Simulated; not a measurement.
**Lattice dynamics of H (I4/mmm, 2 atoms in the cell)**

Wanted: phonon frequencies of H (I4/mmm, 2 atoms in the cell) and what follows from them.

Program: an electronic-structure code. Level of theory: DFT PBEsol, scalar-relativistic, plane waves, PAW. Results are calculated unless marked as measured.

### Step 1. The starting structure

The structure is tetragonal, space group I4/mmm (No. 139). The conventional cell has a = 3.383 Å, b = 3.383 Å, c = 4.117 Å, α = 90.00°, β = 90.00°, γ = 90.00°. H has 1 H at 0.74 Å nearest.

### Step 2. Rough relaxation

The start is far from rest, so a relaxation with loose tolerances brings it close first.

Contents of input.yaml:

```yaml
crystal:
  lattice:
    - [-1.69153447, 1.69153447, 2.05847399]
    - [1.69153447, -1.69153447, 2.05847399]
    - [1.69153447, 1.69153447, -2.05847399]
  atoms:
    - { symbol: H, position: [0.90986229, 0.90986229, 0.0] }
    - { symbol: H, position: [0.09013771, 0.09013771, 0.0] }
kpoints:
  mp_grid: { grid: [8, 8, 8] }
hamiltonian:
  xc: pbesol
scf:
  occupations: { method: gaussian, width: 0.1 }
output:
  forces: true
  stress: true
  eigenvalues: true
relax:
  adjacent_minimum: "off"
  f_tol: 0.05
  max_steps: 80
  cell: { stress_tol: 0.5 }
```

Command:

```
$ dft run input.yaml --threads 4 --pin off --max-ram 7168MiB --backend cpu --events-out ev --progress --plain --runs-dir out
```

Numbers of over 12 decimals in the logs are rounded to 6 here.

The log of the run:

```text
The last accepted step is kept in <dir> (removed where the run ends without a failure and the disk answers)
Engine: dft, x86_64-unknown-linux-gnu
Pseudopotentials: kind: paw
Pseudopotential: H, paw, valence charge 1, recommended cutoff 420 eV (normal), H.paw
Functional definition: PBEsol
  exchange = pbesol_x
  correlation = pbesol_c
Crystal: 2 atoms, lattice volume = 23.560 Å³
[...]
--- Relaxed structure (2 steps of the walk, 2 accepted, 1 SCFs on fresh bases) ---
  F+E_penalty+E_count = -31.23130668 eV   max|allowed force component| = 4.364e-2 eV/Å   (the final SCF, on the basis selected at the relaxed cell)
  cell:  # Å, volume = 23.7281 Å³
    - [-1.694851, 1.694851, 2.065094]
    - [1.694851, -1.694851, 2.065094]
    - [1.694851, 1.694851, -2.065094]
  atoms:
    - { symbol: H, position: [0.908220, 0.908220, 0] }
    - { symbol: H, position: [0.091780, 0.091780, 0] }
[key lines of the parts left out:]
SCF converged after 3 iterations
Free energy (F): -31.231307 eV
Fermi energy:    -3.407915 eV
P = ⅓ Tr σ = 0.1948 GPa (1.948 kbar)
```

It took 0.5 s on 4 threads of Intel Xeon 6975P-C (Granite Rapids), shared host; peak memory 0.31 GiB.

Relaxation path:

| step | energy less that of the first step (eV) | largest force component (eV/Å) | pressure (GPa) | volume (Å³) |
| --- | --- | --- | --- | --- |
| 1 | 0.0000 | 0.6025 | 1.15 | 23.56 |
| 2 | -0.0050 | 0.0438 | 0.19 | 23.73 |
| 3* | -0.0052 | 0.0436 | 0.19 | 23.73 |

Relaxation steps marked * repeat the geometry before them on a plane-wave basis chosen anew for their cell, so energy and pressure can jump there.

The run keeps the 16 symmetry operations that it works with, so distortions that break them were not tested.

| conventional cell, symmetrised | before | after | change |
| --- | --- | --- | --- |
| a (Å) | 3.383 | 3.390 | +0.2 % |
| b (Å) | 3.383 | 3.390 | +0.2 % |
| c (Å) | 4.117 | 4.130 | +0.3 % |
| volume (Å³/atom) | 11.78 | 11.86 | +0.7 % |

The relaxed structure:

```xyz
2
Lattice="-1.6949 1.6949 2.0651 1.6949 -1.6949 2.0651 1.6949 1.6949 -2.0651" Properties=species:S:1:pos:R:3 pbc="T T T"
H     0.0000    0.0000    3.7511
H     0.0000    0.0000    0.3791
```

Numbers from this step:

- pressure: 0.1948 GPa
- gap on the k-mesh: 8.587 eV
- volume per atom: 11.86 Å³
- direct gap on mesh: 9.425 eV

In this step the volume went from 11.78 to 11.86 Å³/atom.

### Step 3. Relaxation

Harmonic phonons are second derivatives at a point where the forces vanish, and they are wanted at zero stress, so atoms and cell are relaxed first.

Contents of input.yaml:

```yaml
crystal:
  lattice:
    - [-1.6948509901, 1.6948509901, 2.0650944437]
    - [1.6948509901, -1.6948509901, 2.0650944437]
    - [1.6948509901, 1.6948509901, -2.0650944437]
  atoms:
    - { symbol: H, position: [0.9082202535, 0.9082202535, 0.0] }
    - { symbol: H, position: [0.0917797465, 0.0917797465, 0.0] }
kpoints:
  mp_grid: { grid: [10, 10, 10] }
hamiltonian:
  xc: pbesol
scf:
  occupations: { method: gaussian, width: 0.02 }
output:
  forces: true
  stress: true
  eigenvalues: true
  write_density: true
  write_potential: true
  elf: true
  volumetric_format: npy
relax:
  adjacent_minimum: "off"
  f_tol: 0.005
  max_steps: 80
  cell: { stress_tol: 0.05 }
```

The log of the run:

```text
[...]
Crystal: 2 atoms, lattice volume = 23.728 Å³
Basis set: ecut = 420 eV, 471 PW (Γ), exchange–correlation on 48×48×48 points (8 copies of the dense FFT grid, shifted against one another)
Bands: 5, of which v1, the nominal top of the filled ones, is band 1 counted from 1 (0 counted from 0)
Symmetry: 16 space group operations
[...]
k-points: 102 of 1000
[...]
SCF iter   1: F=—  HF=-31.231235 eV  |F-HF|=—  |Δ(HF+E_count)|=         —  Δρ=3.27e-3  dr2=1.70e-3  ethr=1.77e-3  ⟨swp⟩=3.5  Hψ=4508  notcnv=0
[...]
SCF iter   6: F=-31.231295 eV  HF=-31.231295 eV  |F-HF|=3.13e-13  |Δ(HF+E_count)|=  3.05e-10  Δρ=1.04e-7  dr2=1.52e-12  ethr=4.57e-12  ⟨swp⟩=3.0  Hψ=1531  notcnv=0
SCF 1 converged in 6 iterations: F = -31.231295 eV  dr2 = 1.52e-12
[...]
relax step   1: F+E_penalty+E_count = -31.23129491 eV  Δ(F+E_penalty+E_count) = +0.000e0 eV  max|allowed force component| = 4.360e-2 eV/Å  Δτ_max = 0.0000 Å  P = +0.194 GPa  Ω = 23.728 Å³  (6 SCF iters, accepted)
Crystal: 2 atoms, lattice volume = 23.882 Å³
Basis set: ecut = 420 eV, 479 PW (Γ), exchange–correlation on 48×48×48 points (8 copies of the dense FFT grid, shifted against one another)
[...]
SCF iter   3: F=-31.231273 eV  HF=-31.231273 eV  |F-HF|=7.49e-8  |Δ(HF+E_count)|=   1.09e-6  Δρ=2.22e-5  dr2=4.35e-8  ethr=1.00e-8  ⟨swp⟩=5.9  Hψ=3221  notcnv=0
SCF 2 converged in 3 iterations: F = -31.231273 eV  dr2 = 4.35e-8
[...]
relax step   2: F+E_penalty+E_count = -31.23127338 eV  Δ(F+E_penalty+E_count) = +2.153e-5 eV  max|allowed force component| = 1.750e-3 eV/Å  Δτ_max = 0.0004 Å  P = +0.109 GPa  Ω = 23.882 Å³  energy of the carried Pulay correction = -1.646e-4 eV  (3 SCF iters, dr2 threshold 2.00e-7 eV, accepted)
Crystal: 2 atoms, lattice volume = 24.427 Å³
[...]
SCF iter   5: F=-31.230975 eV  HF=-31.230975 eV  |F-HF|=2.02e-11  |Δ(HF+E_count)|=   1.20e-8  Δρ=1.43e-6  dr2=2.51e-10  ethr=1.88e-9  ⟨swp⟩=4.4  Hψ=1599  notcnv=0
SCF 3 converged in 5 iterations: F = -31.230975 eV  dr2 = 2.51e-10
relax step   3: F+E_penalty+E_count = -31.23097478 eV  Δ(F+E_penalty+E_count) = +2.986e-4 eV  max|allowed force component| = 4.647e-2 eV/Å  Δτ_max = 0.0030 Å  P = -0.012 GPa  Ω = 24.427 Å³  energy of the carried Pulay correction = -7.416e-4 eV  (5 SCF iters, dr2 threshold 5.67e-8 eV, accepted)
[... from here on, the SCF cycles and remarks between the steps are left out ...]
relax step   4: F+E_penalty+E_count = -31.23045930 eV  Δ(F+E_penalty+E_count) = +5.155e-4 eV  max|allowed force component| = 4.269e-2 eV/Å  Δτ_max = 0.0047 Å  P = -0.053 GPa  Ω = 25.116 Å³  energy of the carried Pulay correction = -1.451e-3 eV  (4 SCF iters, dr2 threshold 1.35e-7 eV, accepted)
relax step   5: F+E_penalty+E_count = -31.23021096 eV  Δ(F+E_penalty+E_count) = +2.483e-4 eV  max|allowed force component| = 1.344e-2 eV/Å  Δτ_max = 0.0024 Å  P = -0.025 GPa  Ω = 25.401 Å³  energy of the carried Pulay correction = -1.739e-3 eV  (4 SCF iters, dr2 threshold 1.14e-7 eV, accepted)
relax step   6: F+E_penalty+E_count = -31.23022493 eV  Δ(F+E_penalty+E_count) = -1.397e-5 eV  max|allowed force component| = 2.525e-3 eV/Å  Δτ_max = 0.0002 Å  P = -0.007 GPa  Ω = 25.391 Å³  energy of the carried Pulay correction = -1.729e-3 eV  (3 SCF iters, dr2 threshold 1.13e-8 eV, accepted)
relax step   7: F+E_penalty+E_count = -31.23229636 eV  Δ(F+E_penalty+E_count) = -2.071e-3 eV  max|allowed force component| = 2.461e-3 eV/Å  Δτ_max = 0.0000 Å  P = +0.058 GPa  Ω = 25.391 Å³  stress off target by 7.07e-2 GPa  SCF on the basis re-selected at this cell (its energy is not comparable with the rows above)  (5 SCF iters)
relax step   8: F+E_penalty+E_count = -31.23190547 eV  Δ(F+E_penalty+E_count) = +3.909e-4 eV  max|allowed force component| = 6.514e-4 eV/Å  Δτ_max = 0.0039 Å  P = +0.037 GPa  Ω = 25.958 Å³  energy of the carried Pulay correction = -5.797e-4 eV  (5 SCF iters, dr2 threshold 1.25e-8 eV, accepted)
relax step   9: F+E_penalty+E_count = -31.23101520 eV  Δ(F+E_penalty+E_count) = +8.903e-4 eV  max|allowed force component| = 1.061e-2 eV/Å  Δτ_max = 0.0062 Å  P = +0.018 GPa  Ω = 26.894 Å³  energy of the carried Pulay correction = -1.586e-3 eV  (6 SCF iters, accepted)
relax step  10: F+E_penalty+E_count = -31.23100669 eV  Δ(F+E_penalty+E_count) = +8.505e-6 eV  max|allowed force component| = 1.826e-3 eV/Å  Δτ_max = 0.0002 Å  P = -0.001 GPa  Ω = 26.903 Å³  energy of the carried Pulay correction = -1.597e-3 eV  (3 SCF iters, dr2 threshold 7.04e-9 eV, accepted)
[...]
SCF iter   5: F=-31.232737 eV  HF=-31.232737 eV  |F-HF|=8.73e-11  |Δ(HF+E_count)|=   1.88e-9  Δρ=1.57e-7  dr2=2.76e-12  ethr=1.00e-12  ⟨swp⟩=4.9  Hψ=1112  notcnv=0
SCF 11 converged in 5 iterations: F = -31.232737 eV  dr2 = 2.76e-12
relax step  11: F+E_penalty+E_count = -31.23273670 eV  Δ(F+E_penalty+E_count) = -1.730e-3 eV  max|allowed force component| = 1.607e-3 eV/Å  Δτ_max = 0.0000 Å  P = +0.024 GPa  Ω = 26.903 Å³  stress off target by 2.89e-2 GPa  SCF on the basis re-selected at this cell (its energy is not comparable with the rows above)  (5 SCF iters)
[...]
SCF converged after 5 iterations
Free energy (F): -31.232737 eV
[...]
Internal energy: -31.232737 eV  (E = F + TS)
E sigma→0 (E₀):  -31.232737 eV
Fermi energy:    -3.650080 eV
[...]
--- Forces (eV/Å), atoms counted from 1 ---
  atom   1  H     -0.00000000    -0.00000000     0.00160720
  atom   2  H      0.00000000     0.00000000    -0.00160720
  max |Σ_I F_I| component: 8.67e-19 eV/Å
--- Stress (GPa, compression-positive) ---
        0.020856       0.000000      -0.000000
        0.000000       0.020856       0.000000
        0.000000       0.000000       0.028852
  P = ⅓ Tr σ = 0.0235 GPa (0.235 kbar)
--- Band table (eV; the first three rows and the last of 102) ---
[...]
--- Relaxed structure (9 steps of the walk, 9 accepted, 2 SCFs on fresh bases) ---
[...]
cell:  # Å, volume = 26.9034 Å³
    - [-1.753863, 1.753863, 2.186534]
    - [1.753863, -1.753863, 2.186534]
    - [1.753863, 1.753863, -2.186534]
  atoms:
    - { symbol: H, position: [0.913180, 0.913180, 0] }
    - { symbol: H, position: [0.086820, 0.086820, 0] }
```

Wall time 2.5 s (4 threads); peak memory 0.35 GiB.

Step by step:

| step | energy less that of the first step (eV) | largest force component (eV/Å) | pressure (GPa) | volume (Å³) |
| --- | --- | --- | --- | --- |
| 1 | 0.0000 | 0.0436 | 0.19 | 23.73 |
| 2 | 0.0000 | 0.0018 | 0.11 | 23.88 |
| 3 | 0.0003 | 0.0465 | -0.01 | 24.43 |
| 4 | 0.0008 | 0.0427 | -0.05 | 25.12 |
| 5 | 0.0011 | 0.0134 | -0.02 | 25.40 |
| 6 | 0.0011 | 0.0025 | -0.01 | 25.39 |
| 7* | -0.0010 | 0.0025 | 0.06 | 25.39 |
| 8 | -0.0006 | 0.0007 | 0.04 | 25.96 |
| 9 | 0.0003 | 0.0106 | 0.02 | 26.89 |
| 10 | 0.0003 | 0.0018 | 0.00 | 26.90 |
| 11* | -0.0014 | 0.0016 | 0.02 | 26.90 |

Relaxation steps marked * repeat the geometry before them on a plane-wave basis chosen anew for their cell, so energy and pressure can jump there.

Forces are held to the 16 operations that the run works with; a distortion that breaks them can't arise in this run.

| conventional cell, symmetrised | before | after | change |
| --- | --- | --- | --- |
| a (Å) | 3.390 | 3.508 | +3.5 % |
| b (Å) | 3.390 | 3.508 | +3.5 % |
| c (Å) | 4.130 | 4.373 | +5.9 % |
| volume (Å³/atom) | 11.86 | 13.45 | +13.4 % |

The atoms that moved most (Å, as changes of fractional coordinates times the final cell):

| atom | dx | dy | dz | length |
| --- | --- | --- | --- | --- |
| H1 | 0.000 | 0.000 | 0.022 | 0.022 |
| H2 | 0.000 | 0.000 | -0.022 | 0.022 |

Final coordinates:

```xyz
2
Lattice="-1.7539 1.7539 2.1865 1.7539 -1.7539 2.1865 1.7539 1.7539 -2.1865" Properties=species:S:1:pos:R:3 pbc="T T T"
H     0.0000    0.0000    3.9934
H     0.0000    0.0000    0.3797
```

Numbers from this step:

```
pressure           : 0.02352 GPa
gap on the k-mesh  : 8.866 eV
volume per atom    : 13.45 Å³
direct gap on mesh : 9.517 eV
```

ELF in the ac plane of the conventional cell at fractional y = 0.000, with atoms of H within 0.2 Å of it. It is the smooth field of the valence electrons, not physical close to the nuclei.

Ten even steps from '0' (0.01 × 1e-1) to '9' (9.98 × 1e-1), each cell a mean:
```
99999300069999
99998200059999
99995100027999
99962000004899
98520000000378
43100000000024
00000000000000
00000000000000
00000000000000
00000000000000
21000000000012
87410000000257
99851000002699
99984000026999
99997200048999
99999300069999
99999400169999
```
Columns run along a (3.5 Å), rows up along c (4.4 Å), edges of the conventional cell, whose origin can differ from the input's. Atoms in or near the plane, at fractional coordinates: H at (0.00, 0.91), H at (0.00, 0.09).

Valence density in the ac plane of the conventional cell at fractional y = 0.000, with atoms of H within 0.2 Å of it. It is the smooth field of the valence electrons, not physical close to the nuclei.

Ten steps, logarithmic in the rise over the least value, from '_' (0.0 e/Å³) to '@' (1.8 e/Å³), each cell a mean:
```
@@%%**==--..______::--++##@@
@@%%**==::..______..--++##%%
##**++--::________..::==++**
++==--::..__________..::====
::::::..______________..::::
....____________________....
____________________________
____________________________
____________________________
____________________________
____________________________
::::....______________....::
==--::....__________..::--==
****==--..________..::--++**
%%##++==::..______..--==**%%
@@%%**==::..______..--++##@@
@@%%##++--..______::--++##@@
```
Columns run along a (3.5 Å), rows up along c (4.4 Å), edges of the conventional cell, whose origin can differ from the input's. Atoms in or near the plane, at fractional coordinates: H at (0.00, 0.91), H at (0.00, 0.09).

Electrostatic potential energy in the ac plane of the conventional cell at fractional y = 0.000, with atoms of H within 0.2 Å of it. With pseudopotentials it is smooth inside the atoms' cores, unlike the true potential.

Values in eV, 17 rows by 14 columns, each cell a mean:
```
-36 -24  -4   0   1   1   1   1   1   1   1  -1 -10 -31
-36 -26  -4   0   1   1   1   1   1   1   1  -1 -11 -32
-21 -11  -2   0   1   1   1   1   1   1   1  -1  -4 -15
 -4  -3  -1   0   1   1   1   1   1   1   1   0  -1  -3
 -1   0   0   1   1   1   1   1   1   1   1   1   0   0
  1   1   1   1   1   1   1   1   1   1   1   1   1   1
  1   1   1   1   1   1   1   1   1   1   1   1   1   1
  1   1   1   1   1   1   1   1   1   1   1   1   1   1
  1   1   1   1   1   1   1   1   1   1   1   1   1   1
  1   1   1   1   1   1   1   1   1   1   1   1   1   1
  1   1   1   1   1   1   1   1   1   1   1   1   1   1
  0   0   1   1   1   1   1   1   1   1   1   1   0   0
 -2  -1   0   1   1   1   1   1   1   1   1   0  -1  -2
-14  -7  -2   0   1   1   1   1   1   1   1   0  -3 -10
-34 -21  -4   0   1   1   1   1   1   1   1  -1  -9 -27
-36 -26  -4   0   1   1   1   1   1   1   1  -1 -11 -32
-32 -17  -3   0   1   1   1   1   1   1   1  -1  -6 -23
```
Columns run along a (3.5 Å; values clipped at the 3rd and 97th percentile), rows up along c (4.4 Å), edges of the conventional cell, whose origin can differ from the input's. Atoms in or near the plane, at fractional coordinates: H at (0.00, 0.91), H at (0.00, 0.09).

In this step the volume went from 11.86 to 13.45 Å³/atom.

### Step 4. Relaxation

The relaxation is repeated from its end on the same settings, as a check that it has come to rest.

input.yaml, the sections that differ from step 3:

```yaml
crystal:
  lattice:
    - [-1.7538633296, 1.7538633296, 2.1865338374]
    - [1.7538633296, -1.7538633296, 2.1865338374]
    - [1.7538633296, 1.7538633296, -2.1865338374]
  atoms:
    - { symbol: H, position: [0.9131797438, 0.9131797438, 0.0] }
    - { symbol: H, position: [0.0868202562, 0.0868202562, 0.0] }
# kpoints, hamiltonian, scf, output, relax: as in step 3
```

The log of the run:

```text
[...]
Crystal: 2 atoms, lattice volume = 26.903 Å³
Basis set: ecut = 420 eV, 527 PW (Γ), exchange–correlation on 48×48×48 points (8 copies of the dense FFT grid, shifted against one another)
Bands: 5, of which v1, the nominal top of the filled ones, is band 1 counted from 1 (0 counted from 0)
Symmetry: 16 space group operations
[...]
k-points: 102 of 1000
[...]
--- Relaxed structure (1 steps of the walk, 1 accepted, 1 SCFs on fresh bases) ---
[...]
cell:  # Å, volume = 26.9034 Å³
    - [-1.7538633296, 1.7538633296, 2.1865338374]
    - [1.7538633296, -1.7538633296, 2.1865338374]
    - [1.7538633296, 1.7538633296, -2.1865338374]
  atoms:
    - { symbol: H, position: [0.9131797438, 0.9131797438, 0.0] }
    - { symbol: H, position: [0.0868202562, 0.0868202562, 0.0] }
[key lines of the parts left out:]
SCF converged after 3 iterations
Free energy (F): -31.232737 eV
Fermi energy:    -3.650081 eV
P = ⅓ Tr σ = 0.0235 GPa (0.235 kbar)
```

Run time: 0.64 s. Hardware: 4 threads; peak memory 0.33 GiB; 1.5 s of CPU time.

Little changed from the start: no atom moved by 0.005 Å and no cell edge by 0.1 %.

This step gave:

```
pressure          : 0.02353 GPa
gap on the k-mesh : 8.865 eV
```

In this step the volume went from 13.45 to 13.45 Å³/atom.

### Step 5. Relaxing to small forces for the phonons

Phonons need a cell at rest on their own settings, so the relaxation is repeated with tight tolerances on forces and stress on the k mesh and occupations of the first response run.

input.yaml, the sections that differ from step 4:

```yaml
kpoints:
  mp_grid: { grid: [12, 12, 12] }
scf:
  occupations: { method: fixed }
output:
  forces: true
  stress: true
  eigenvalues: true
relax:
  adjacent_minimum: "off"
  f_tol: 0.001
  max_steps: 60
  cell: { stress_tol: 0.01 }
# crystal, hamiltonian: as in step 4
```

The log of the run:

```text
[...]
Crystal: 2 atoms, lattice volume = 26.903 Å³
Basis set: ecut = 420 eV, 527 PW (Γ), exchange–correlation on 48×48×48 points (8 copies of the dense FFT grid, shifted against one another)
Bands: 5, of which v1, the nominal top of the filled ones, is band 1 counted from 1 (0 counted from 0)
Symmetry: 16 space group operations
[...]
k-points: 163 of 1728
[...]
P = ⅓ Tr σ = 0.0031 GPa (0.031 kbar)
--- Band table (eV; the first three rows and the last of 163) ---
[...]
--- Relaxed structure (9 steps of the walk, 9 accepted, 3 SCFs on fresh bases) ---
[...]
cell:  # Å, volume = 28.2967 Å³
    - [-1.776938, 1.776938, 2.240426]
    - [1.776938, -1.776938, 2.240426]
    - [1.776938, 1.776938, -2.240426]
  atoms:
    - { symbol: H, position: [0.915282, 0.915282, 0] }
    - { symbol: H, position: [0.084718, 0.084718, 0] }
[key lines of the parts left out:]
SCF converged after 6 iterations
Free energy (F): -31.232864 eV
Fermi energy:    -8.225410 eV
```

Run time: 3.5 s. Hardware: 4 threads; peak memory 0.34 GiB.

The steps of the relaxation:

| step | energy less that of the first step (eV) | largest force component (eV/Å) | pressure (GPa) | volume (Å³) |
| --- | --- | --- | --- | --- |
| 1 | 0.0000 | 0.0016 | 0.02 | 26.90 |
| 2 | 0.0000 | 0.0001 | 0.02 | 26.94 |
| 3 | 0.0005 | 0.0044 | 0.01 | 27.45 |
| 4 | 0.0005 | 0.0003 | 0.00 | 27.46 |
| 5* | -0.0001 | 0.0004 | 0.02 | 27.46 |
| 6 | 0.0001 | 0.0001 | 0.01 | 27.61 |
| 7 | 0.0004 | 0.0014 | 0.00 | 27.97 |
| 8 | 0.0004 | 0.0000 | 0.00 | 27.97 |
| 9* | -0.0001 | 0.0001 | 0.01 | 27.97 |
| 10 | 0.0000 | 0.0000 | 0.01 | 28.05 |
| 11 | 0.0002 | 0.0006 | 0.00 | 28.30 |
| 12* | -0.0001 | 0.0006 | 0.00 | 28.30 |

Relaxation steps marked * repeat the geometry before them on a plane-wave basis chosen anew for their cell, so energy and pressure can jump there.

The run keeps the 16 symmetry operations that it works with, so distortions that break them were not tested.

| conventional cell, symmetrised | before | after | change |
| --- | --- | --- | --- |
| a (Å) | 3.508 | 3.554 | +1.3 % |
| b (Å) | 3.508 | 3.554 | +1.3 % |
| c (Å) | 4.373 | 4.481 | +2.5 % |
| volume (Å³/atom) | 13.45 | 14.15 | +5.2 % |

The relaxed structure:

```cif
data_structure
_symmetry_space_group_name_H-M 'P 1'
_symmetry_Int_Tables_number 1
_cell_length_a 3.3667
_cell_length_b 3.3667
_cell_length_c 3.3667
_cell_angle_alpha 116.286
_cell_angle_beta 116.286
_cell_angle_gamma 96.563
_cell_volume 28.30
loop_
_atom_site_label
_atom_site_type_symbol
_atom_site_fract_x
_atom_site_fract_y
_atom_site_fract_z
_atom_site_occupancy
H1 H 0.91528 0.91528 0.00000 1
H2 H 0.08472 0.08472 0.00000 1
```

Numbers from this step:

```yaml
pressure: 0.003145 GPa
gap_on_the_k_mesh: 8.972 eV
volume_per_atom: 14.15 Å³
direct_gap_on_mesh: 9.555 eV
```

The largest force component left is 0.64 meV/Å and the pressure is 0.003 GPa, within the tolerances set. The cell now holds 14.15 Å³/atom.

(Part 1 of 3 ends here.)

[Logs are printed without paths, hosts, clocks, repeated set-up lines and the standing remarks that a program may print on its own settings, such as how far it seeks lower states.]

[Hosts, paths, dates, database ids (printed as entryN), source tags and the programs' standing remarks are cut or masked in the printed files.]
